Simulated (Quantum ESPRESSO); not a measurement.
# Bands by layer and vacuum level of trilayer T-PtS2

How far below the vacuum do the levels of trilayer T-PtS2 lie, and where along the normal do they sit?

Program: Quantum ESPRESSO 7.5. Level of theory: DFT, PBEsol, plane waves, ultrasoft GBRV pseudopotentials, scalar-relativistic, in the first sound run; inputs show where later runs differ. Results are calculated unless marked as measured.

**1. The structure**

Symmetry: P-3m1, No. 164, trigonal system. Conventional cell: a = 3.543 Å, b = 3.543 Å, c = 5.039 Å, α = 90.00°, β = 90.00°, γ = 120.00°. Nearest to Pt lie 6 S at 2.34 Å. S has 3 Pt at 2.34 Å nearest. Farther neighbours and most contacts between anions are not listed.

**2. The crystal that the slab is cut from**

The crystal itself, as given and without relaxation, is the reference for what the surface changes.

scf.in reads:

```
&control
  calculation = 'scf'
  prefix = 'pes'
  outdir = './tmp'
  pseudo_dir = './pp'
  tprnfor = .true.
  tstress = .true.
/
&system
  ibrav = 0
  nat = 3
  ntyp = 2
  ecutwfc = 40.0
  ecutrho = 200.0
  occupations = 'smearing'
  nbnd = 18
  smearing = 'fd'
  degauss = 0.00147
/
&electrons
  conv_thr = 1.8e-08
  mixing_beta = 0.5
  electron_maxstep = 120
/
ATOMIC_SPECIES
Pt 195.0840 pt_pbesol_v1.4.uspp.F.UPF
S 32.0600 s_pbesol_v1.4.uspp.F.UPF
CELL_PARAMETERS angstrom
 3.543200000 0.000000000 0.000000000
 -1.771600000 3.068501211 0.000000000
 0.000000000 0.000000000 5.038800000
ATOMIC_POSITIONS crystal
Pt 0.000000000 0.000000000 0.000000000
S 0.666666667 0.333333333 0.773000000
S 0.333333333 0.666666667 0.227000000
K_POINTS automatic
6 6 6 0 0 0
```

Command:

```sh
$ OMP_NUM_THREADS=1 mpirun -n 4 pw.x -nk 4 -in scf.in > scf.out
```

What it wrote:

```text
Program PWSCF v.7.5 starts

     This program is part of the open-source Quantum ESPRESSO suite
     for quantum simulation of materials; please cite
         "P. Giannozzi et al., J. Phys.:Condens. Matter 21 395502 (2009);
         "P. Giannozzi et al., J. Phys.:Condens. Matter 29 465901 (2017);
         "P. Giannozzi et al., J. Chem. Phys. 152 154105 (2020);
          URL
     in publications or presentations arising from this work. More details at

     Parallel version (MPI & OpenMP), running on       4 processor cores
     Number of MPI processes:                 4
     Threads/MPI process:                     1

     MPI processes distributed on     1 nodes
     191567 MiB available memory on the printing compute node when the environment starts

     Current dimensions of program PWSCF are:
     Max number of different atomic species (ntypx) = 10
     Max number of k-points (npk) =  40000
     Max angular momentum in pseudopotentials (lmaxx) =  4
     Message from routine setup:
     using ibrav=0 with symmetry is DISCOURAGED, use correct ibrav instead

     K-points division:     npool     =       4
     Subspace diagonalization in iterative solution of the eigenvalue problem:
     a serial algorithm will be used

     G-vector sticks info
     --------------------
     sticks:   dense  smooth     PW     G-vecs:    dense   smooth      PW
     Sum         613     499    151                17587    12717    2163

     Using Slab Decomposition

     bravais-lattice index     =            0
     lattice parameter (alat)  =       6.6957  a.u.
     unit-cell volume          =     369.6968 (a.u.)^3
     number of atoms/cell      =            3
     number of atomic types    =            2
     number of electrons       =        28.00
     number of Kohn-Sham states=           18
     kinetic-energy cutoff     =      40.0000  Ry
     charge density cutoff     =     200.0000  Ry
     scf convergence threshold =      1.8E-08
     mixing beta               =       0.5000
     number of iterations used =            8  plain     mixing
     Exchange-correlation= SLA  PW   PSX  PSC
                           (   1   4  10   8   0   0   0)

     celldm(1)=   6.695678  celldm(2)=   0.000000  celldm(3)=   0.000000
     celldm(4)=   0.000000  celldm(5)=   0.000000  celldm(6)=   0.000000

     crystal axes: (cart. coord. in units of alat)
               a(1) = (   1.000000   0.000000   0.000000 )
               a(2) = (  -0.500000   0.866025   0.000000 )
               a(3) = (   0.000000   0.000000   1.422104 )

     reciprocal axes: (cart. coord. in units 2 pi/alat)
               b(1) = (  1.000000  0.577350 -0.000000 )
               b(2) = (  0.000000  1.154701  0.000000 )
               b(3) = (  0.000000 -0.000000  0.703183 )

     PseudoPot. # 1 for Pt read from file:
     ./pp/pt_pbesol_v1.4.uspp.F.UPF
     Pseudo is Ultrasoft + core correction, Zval = 16.0
     Generated by new atomic code, or converted to UPF format
     Using radial grid of  985 points,  6 beta functions with:
                l(1) =   0
                l(2) =   0
                l(3) =   1
                l(4) =   1
                l(5) =   2
                l(6) =   2
     Q(r) pseudized with  8 coefficients,  rinner =    1.300   1.300   1.300
                                                       1.300   1.300

     PseudoPot. # 2 for S  read from file:
     ./pp/s_pbesol_v1.4.uspp.F.UPF
     Pseudo is Ultrasoft + core correction, Zval =  6.0
     Generated by new atomic code, or converted to UPF format
     Using radial grid of  907 points,  6 beta functions with:
                l(1) =   0
                l(2) =   0
                l(3) =   1
                l(4) =   1
                l(5) =   2
                l(6) =   2
     Q(r) pseudized with  8 coefficients,  rinner =    1.300   1.300   1.300
                                                       1.300   1.300

     atomic species   valence    mass     pseudopotential
     Pt               16.00   195.08400     Pt( 1.00)
     S                 6.00    32.06000     S ( 1.00)

     12 Sym. Ops., with inversion, found

   Cartesian axes

     site n.     atom                  positions (alat units)
         1        Pt     tau(   1) = (   0.0000000   0.0000000   0.0000000  )
         2        S      tau(   2) = (   0.5000000   0.2886751   1.0992866  )
         3        S      tau(   3) = (  -0.0000000   0.5773503   0.3228177  )

     number of k points=    34  Fermi-Dirac smearing, width (Ry)=  0.0015
                       cart. coord. in units 2pi/alat
        k(    1) = (   0.0000000   0.0000000   0.0000000), wk =   0.0092593
        k(    2) = (   0.0000000   0.0000000   0.1171972), wk =   0.0185185
        k(    3) = (   0.0000000   0.0000000   0.2343944), wk =   0.0185185
        k(    4) = (   0.0000000   0.0000000  -0.3515916), wk =   0.0092593
        k(    5) = (   0.0000000   0.1924501   0.0000000), wk =   0.0555556
        k(    6) = (   0.0000000   0.1924501   0.1171972), wk =   0.0555556
        k(    7) = (   0.0000000   0.1924501   0.2343944), wk =   0.0555556
        k(    8) = (   0.0000000   0.1924501  -0.3515916), wk =   0.0555556
        k(    9) = (   0.0000000   0.3849002   0.0000000), wk =   0.0555556
        k(   10) = (   0.0000000   0.3849002   0.1171972), wk =   0.0555556
        k(   11) = (   0.0000000   0.3849002   0.2343944), wk =   0.0555556
        k(   12) = (   0.0000000   0.3849002  -0.3515916), wk =   0.0555556
        k(   13) = (   0.0000000  -0.5773503   0.0000000), wk =   0.0277778
        k(   14) = (   0.0000000  -0.5773503   0.1171972), wk =   0.0555556
        k(   15) = (   0.0000000  -0.5773503   0.2343944), wk =   0.0555556
        k(   16) = (   0.0000000  -0.5773503  -0.3515916), wk =   0.0277778
[...]
k(   27) = (   0.3333333   0.5773503   0.2343944), wk =   0.0370370
        k(   28) = (   0.3333333   0.5773503  -0.3515916), wk =   0.0185185
        k(   29) = (   0.0000000   0.1924501  -0.1171972), wk =   0.0555556
        k(   30) = (   0.0000000   0.1924501  -0.2343944), wk =   0.0555556
        k(   31) = (   0.0000000   0.3849002  -0.1171972), wk =   0.0555556
        k(   32) = (   0.0000000   0.3849002  -0.2343944), wk =   0.0555556
        k(   33) = (  -0.1666667   0.4811252  -0.1171972), wk =   0.1111111
        k(   34) = (  -0.1666667   0.4811252  -0.2343944), wk =   0.1111111

     Dense  grid:    17587 G-vectors     FFT dimensions: (  32,  32,  45)

     Smooth grid:    12717 G-vectors     FFT dimensions: (  27,  27,  40)

     Estimated max dynamical RAM per process >      32.47 MB

[...]
total energy              =    -258.66146328 Ry
     estimated scf accuracy    <       0.00002136 Ry

     iteration #  8     ecut=    40.00 Ry     beta= 0.50
     Davidson diagonalization with overlap
     ethr =  7.63E-08,  avg # of iterations =  2.0

     negative rho (up, down):  1.657E-01 0.000E+00

     total cpu time spent up to now is        5.4 secs

     total energy              =    -258.66146741 Ry
     estimated scf accuracy    <       0.00000019 Ry

     iteration #  9     ecut=    40.00 Ry     beta= 0.50
     Davidson diagonalization with overlap
     ethr =  6.76E-10,  avg # of iterations =  5.5

     negative rho (up, down):  1.657E-01 0.000E+00

     total cpu time spent up to now is        6.2 secs

     total energy              =    -258.66146767 Ry
     estimated scf accuracy    <       0.00000008 Ry

     iteration # 10     ecut=    40.00 Ry     beta= 0.50
     Davidson diagonalization with overlap
     ethr =  2.75E-10,  avg # of iterations =  1.5

     negative rho (up, down):  1.657E-01 0.000E+00

     total cpu time spent up to now is        6.6 secs

     End of self-consistent calculation

          k = 0.0000 0.0000 0.0000 (  1579 PWs)   bands (ev):

   -43.2236 -43.2236 -43.0499  -4.9402  -1.6350   3.5702   3.5702   3.6975
     6.6430   6.6430   8.8531   9.5185   9.5185  10.5317  13.1038  13.1038
    15.2937  16.2576

          k = 0.0000 0.0000 0.1172 (  1591 PWs)   bands (ev):

   -43.2237 -43.2237 -43.0499  -4.8789  -1.8143   3.5751   3.5751   3.9883
     6.6368   6.6368   8.7529   9.4698   9.4698  10.2793  13.2185  13.2185
    15.3619  16.7220

          k = 0.0000 0.0000 0.2344 (  1591 PWs)   bands (ev):

   -43.2237 -43.2237 -43.0499  -4.7399  -2.1643   3.5850   3.5850   4.6210
     6.6253   6.6253   8.4070   9.3763   9.3763   9.8866  13.4581  13.4581
    15.7059  17.5150

          k = 0.0000 0.0000-0.3516 (  1592 PWs)   bands (ev):

   -43.2237 -43.2237 -43.0499  -4.6594  -2.3405   3.5900   3.5900   4.9926
     6.6196   6.6196   8.1248   9.3312   9.3312   9.7513  13.5846  13.5846
    15.9710  17.8861

          k = 0.0000 0.1925 0.0000 (  1590 PWs)   bands (ev):

   -43.2295 -43.2252 -43.0492  -4.5681  -1.8638   3.8131   3.8445   4.0827
     6.0772   6.4095   7.9951   9.4159   9.4573  10.5429  12.1441  12.9175
    16.3449  17.3887

          k = 0.0000 0.1925 0.1172 (  1575 PWs)   bands (ev):

   -43.2295 -43.2251 -43.0491  -4.5112  -1.9851   3.6311   3.8014   4.4898
     6.0132   6.4212   7.9643   9.3251   9.5599  10.7219  12.1314  12.6690
    16.1229  17.1962

          k = 0.0000 0.1925 0.2344 (  1580 PWs)   bands (ev):

   -43.2295 -43.2251 -43.0491  -4.3748  -2.2585   3.5582   3.8062   4.9597
     5.9981   6.4016   7.9810   9.1216   9.5670  10.5428  12.2115  12.6817
    16.1793  17.3027

          k = 0.0000 0.1925-0.3516 (  1578 PWs)   bands (ev):

   -43.2295 -43.2251 -43.0491  -4.2904  -2.4143   3.5579   3.8231   5.1686
     6.0532   6.3700   8.0469   8.8898   9.4723  10.4216  12.1143  12.9433
    16.5340  17.6324

          k = 0.0000 0.3849 0.0000 (  1584 PWs)   bands (ev):

[...]
15.8674  18.0090

          k = 0.0000 0.3849 0.1172 (  1584 PWs)   bands (ev):

[...]
15.7231  17.2819

          k = 0.0000 0.3849 0.2344 (  1577 PWs)   bands (ev):

[...]
15.6473  16.9215

          k = 0.0000 0.3849-0.3516 (  1562 PWs)   bands (ev):

[...]
15.7958  17.0596

          k = 0.0000-0.5774 0.0000 (  1602 PWs)   bands (ev):

[...]
16.0736  17.0208

          k = 0.0000-0.5774 0.1172 (  1588 PWs)   bands (ev):

[...]
15.7484  16.7883

          k = 0.0000-0.5774 0.2344 (  1578 PWs)   bands (ev):

[...]
k = 0.0000-0.5774-0.3516 (  1580 PWs)   bands (ev):

[...]
k = 0.1667 0.2887 0.0000 (  1577 PWs)   bands (ev):

[...]
k = 0.1667 0.2887 0.1172 (  1581 PWs)   bands (ev):

[...]
k = 0.1667 0.2887 0.2344 (  1578 PWs)   bands (ev):

[...]
k = 0.1667 0.2887-0.3516 (  1578 PWs)   bands (ev):

[...]
k = 0.1667 0.4811 0.0000 (  1582 PWs)   bands (ev):

[...]
k = 0.1667 0.4811 0.1172 (  1578 PWs)   bands (ev):

[...]
k = 0.1667 0.4811 0.2344 (  1579 PWs)   bands (ev):

[...]
k = 0.1667 0.4811-0.3516 (  1580 PWs)   bands (ev):

[...]
k = 0.3333 0.5774 0.0000 (  1587 PWs)   bands (ev):

[...]
k = 0.3333 0.5774 0.1172 (  1587 PWs)   bands (ev):

[...]
k = 0.3333 0.5774 0.2344 (  1563 PWs)   bands (ev):

[...]
17.3617  18.4802

          k = 0.3333 0.5774-0.3516 (  1584 PWs)   bands (ev):

[...]
17.8338  18.4003

          k = 0.0000 0.1925-0.1172 (  1575 PWs)   bands (ev):

[...]
16.6760  17.6961

          k = 0.0000 0.1925-0.2344 (  1580 PWs)   bands (ev):

[...]
16.8251  17.8062

          k = 0.0000 0.3849-0.1172 (  1584 PWs)   bands (ev):

   -43.2413 -43.2281 -43.0476  -3.5572  -2.4069   3.8620   4.2889   4.8894
     5.4982   6.3318   7.5062   8.5428   8.6226   8.8539  12.8146  13.2083
    15.7888  17.8433

          k = 0.0000 0.3849-0.2344 (  1577 PWs)   bands (ev):

   -43.2413 -43.2281 -43.0476  -3.4378  -2.5380   3.6714   4.2640   4.6914
     5.8679   6.3442   7.6488   8.4073   8.7316   9.1152  12.7219  12.9134
    15.7670  17.4847

          k =-0.1667 0.4811-0.1172 (  1578 PWs)   bands (ev):

   -43.2442 -43.2326 -43.0469  -2.9341  -2.5768   3.5061   4.3144   5.0951
     5.6911   6.1667   7.3470   7.6500   8.4357   9.2697  12.3117  12.5957
    16.3337  18.0930

          k =-0.1667 0.4811-0.2344 (  1579 PWs)   bands (ev):

   -43.2442 -43.2326 -43.0469  -2.8669  -2.6208   3.4041   4.2141   5.0851
     5.7695   6.1829   7.3459   7.6292   8.7874   8.9669  12.2879  13.0408
    16.4538  17.6313

     the Fermi energy is    11.1569 ev

!    total energy              =    -258.66146768 Ry
     estimated scf accuracy    <          8.9E-10 Ry
     smearing contrib. (-TS)   =      -0.00000000 Ry
     internal energy E=F+TS    =    -258.66146768 Ry

     The total energy is F=E-TS. E is the sum of the following terms:
     one-electron contribution =     -98.40825784 Ry
     hartree contribution      =      64.07909123 Ry
     xc contribution           =     -73.45343321 Ry
     ewald contribution        =    -150.87886785 Ry

     convergence has been achieved in  10 iterations

     negative rho (up, down):  1.657E-01 0.000E+00

     Forces acting on atoms (cartesian axes, Ry/au):

     atom    1 type  1   force =     0.00000000    0.00000000    0.00000000
     atom    2 type  2   force =    -0.00000000   -0.00000000   -0.03669821
     atom    3 type  2   force =     0.00000000   -0.00000000    0.03669821

     Total force =     0.051899     Total SCF correction =     0.000004

     Computing stress (Cartesian axis) and pressure

     negative rho (up, down):  1.657E-01 0.000E+00
          total   stress  (Ry/bohr**3)                   (kbar)     P=       59.47
   0.00041885  -0.00000000   0.00000000           61.62       -0.00        0.00
  -0.00000000   0.00041885   0.00000000           -0.00       61.62        0.00
   0.00000000   0.00000000   0.00037510            0.00        0.00       55.18

     XML data file, charge density, pseudopotentials, collected wavefunctions

     Called by init_run:

     Called by electrons:

     Called by c_bands:

     Called by *egterg:

     Called by h_psi:
                                        0.00s GPU  (     380 calls)

     General routines

     Parallel routines

=------------------------------------------------------------------------------=
   JOB DONE.
=------------------------------------------------------------------------------=
```

Elapsed: 7.9 s, on 4 MPI ranks of Intel Xeon Platinum 8259CL at 2.50GHz (Skylake/Cascade Lake), shared host.

A gap read on the k-mesh alone can miss the band edges.

Numbers from this step:

| Quantity | Value |
| --- | --- |
| free energy | -3519.2686 eV |
| Fermi energy | 11.16 eV |
| pressure | 5.947 GPa |
| gap on the k-mesh | 0.8533 eV |

At this level the gap is 0.85 eV on the k-mesh of the self-consistent run, which can miss the band edges.

[end of part 1 of 6]

[Logs are printed without paths, hosts, clocks, repeated set-up lines and the standing remarks that a program may print on its own settings, such as how far it seeks lower states.]

[Hosts, paths, dates, database ids (printed as entryN), source tags and the programs' standing remarks are cut or masked in the printed files.]

[Maps of the electrostatic potential energy from the unnamed code leave out the sawtooth potential of an applied field or a dipole correction, so their vacuum need not be flat; work functions include it.]
